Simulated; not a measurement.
## TaN (P-6m2): pressure against volume, fitted and tested on a withheld row

System: TaN (P-6m2), 1 N and 1 Ta in the cell. From the study “TaN (P-6m2): zone-centre modes under pressure”.

Method: DFT LDA, scalar-relativistic, plane waves, PAW; PAW set soft_1. Settings shared by all rows: cutoff 420 eV. Spin-orbit coupling is left out, which can matter for the heavy elements here. The PAW files were made for PBE; the program adapts parts of them to the functional of the run, but their partial waves stay those of PBE, an approximation that was not tested in this session. Only the zone centre was solved, so an instability at another wavevector cannot show here.

Each row is one cell with its response, relaxed at fixed volume as far as symmetry leaves anything free; energies are extrapolated to zero smearing, and E0 is that at rest; shape and atoms are relaxed in each cell where symmetry leaves them free; all runs use 18×18×16 k points and Methfessel-Paxton smearing of 0.2 eV.

Computed values, one withheld:

| volume (Å³/atom) | pressure (GPa) |
| --- | --- |
| 9.3884 | 50.12 |
| 9.597 | 37.87 |
| 9.8056 | 26.86 |
| 10.014 | 16.95 |
| 10.223 | 8.03 |
| 10.327 | 3.91 |
| 10.432 | 0.00 |
| 10.64 | -7.22 |
| 10.849 | -13.72 |
| 11.057 | ? |

Fit the rows given and predict the pressure at volume = 11.057 Å³/atom.

**Law.** The bulk modulus is B = −dP/d ln V, and it changes with volume, so the pressure is fitted as a parabola in u = ln(V/10.327). In symbols, P = c0 + c1 u + c2 u², with pressure in GPa.

**Fit.** Least squares on 9 rows gives c0 = 3.864, c1 = -399.116 and c2 = 896.1.

| volume (Å³/atom) | u | computed | fit | computed − fit |
| --- | --- | --- | --- | --- |
| 9.3884 | -0.095287 | 50.12 | 50.031 | 0.089 |
| 9.597 | -0.073311 | 37.87 | 37.940 | -0.070 |
| 9.8056 | -0.051808 | 26.86 | 26.947 | -0.087 |
| 10.014 | -0.030778 | 16.95 | 16.997 | -0.047 |
| 10.223 | -0.010122 | 8.03 | 7.996 | 0.034 |
| 10.327 | 0 | 3.91 | 3.864 | 0.046 |
| 10.432 | 0.010116 | 0.00 | -0.082 | 0.082 |
| 10.64 | 0.029859 | -7.22 | -7.254 | 0.034 |
| 10.849 | 0.049311 | -13.72 | -13.638 | -0.082 |

At V = 10.327, where u = 0, the slope gives B = −dP/d ln V = 399 GPa. The fit crosses zero pressure at u = 0.0099, V = 10.43 Å³/atom.

**Prediction.** At volume = 11.057 Å³/atom, u = 0.068302, so the law predicts -19.216 GPa. The computed value is -19.55 GPa, 0.334 below the prediction (1.7 % of it). The row lies beyond the fitted rows, so this is an extrapolation. The miss is 5 times the rms residual of the fit, 0.067.

Measured cost of this study's runs, whether or not they are used above (LDA, TaN, 2 atoms, cutoff 420 eV), all on 4 threads of Arm Neoverse V1, shared host:

| run | k-mesh | runs | wall time |
| --- | --- | --- | --- |
| cell relaxation | 9×9×8 | 1 | 4.5 s |
| cell relaxation | 18×18×14 | 1 | 11 s |
| cell relaxation | 18×18×16 | 10 | 11 to 20 s each |
| DFPT phonons | 18×18×16 | 10 | 27 to 29 s each |

[Hosts, paths, dates, database ids (printed as entryN), source tags and the programs' standing remarks are cut or masked in the printed files.]
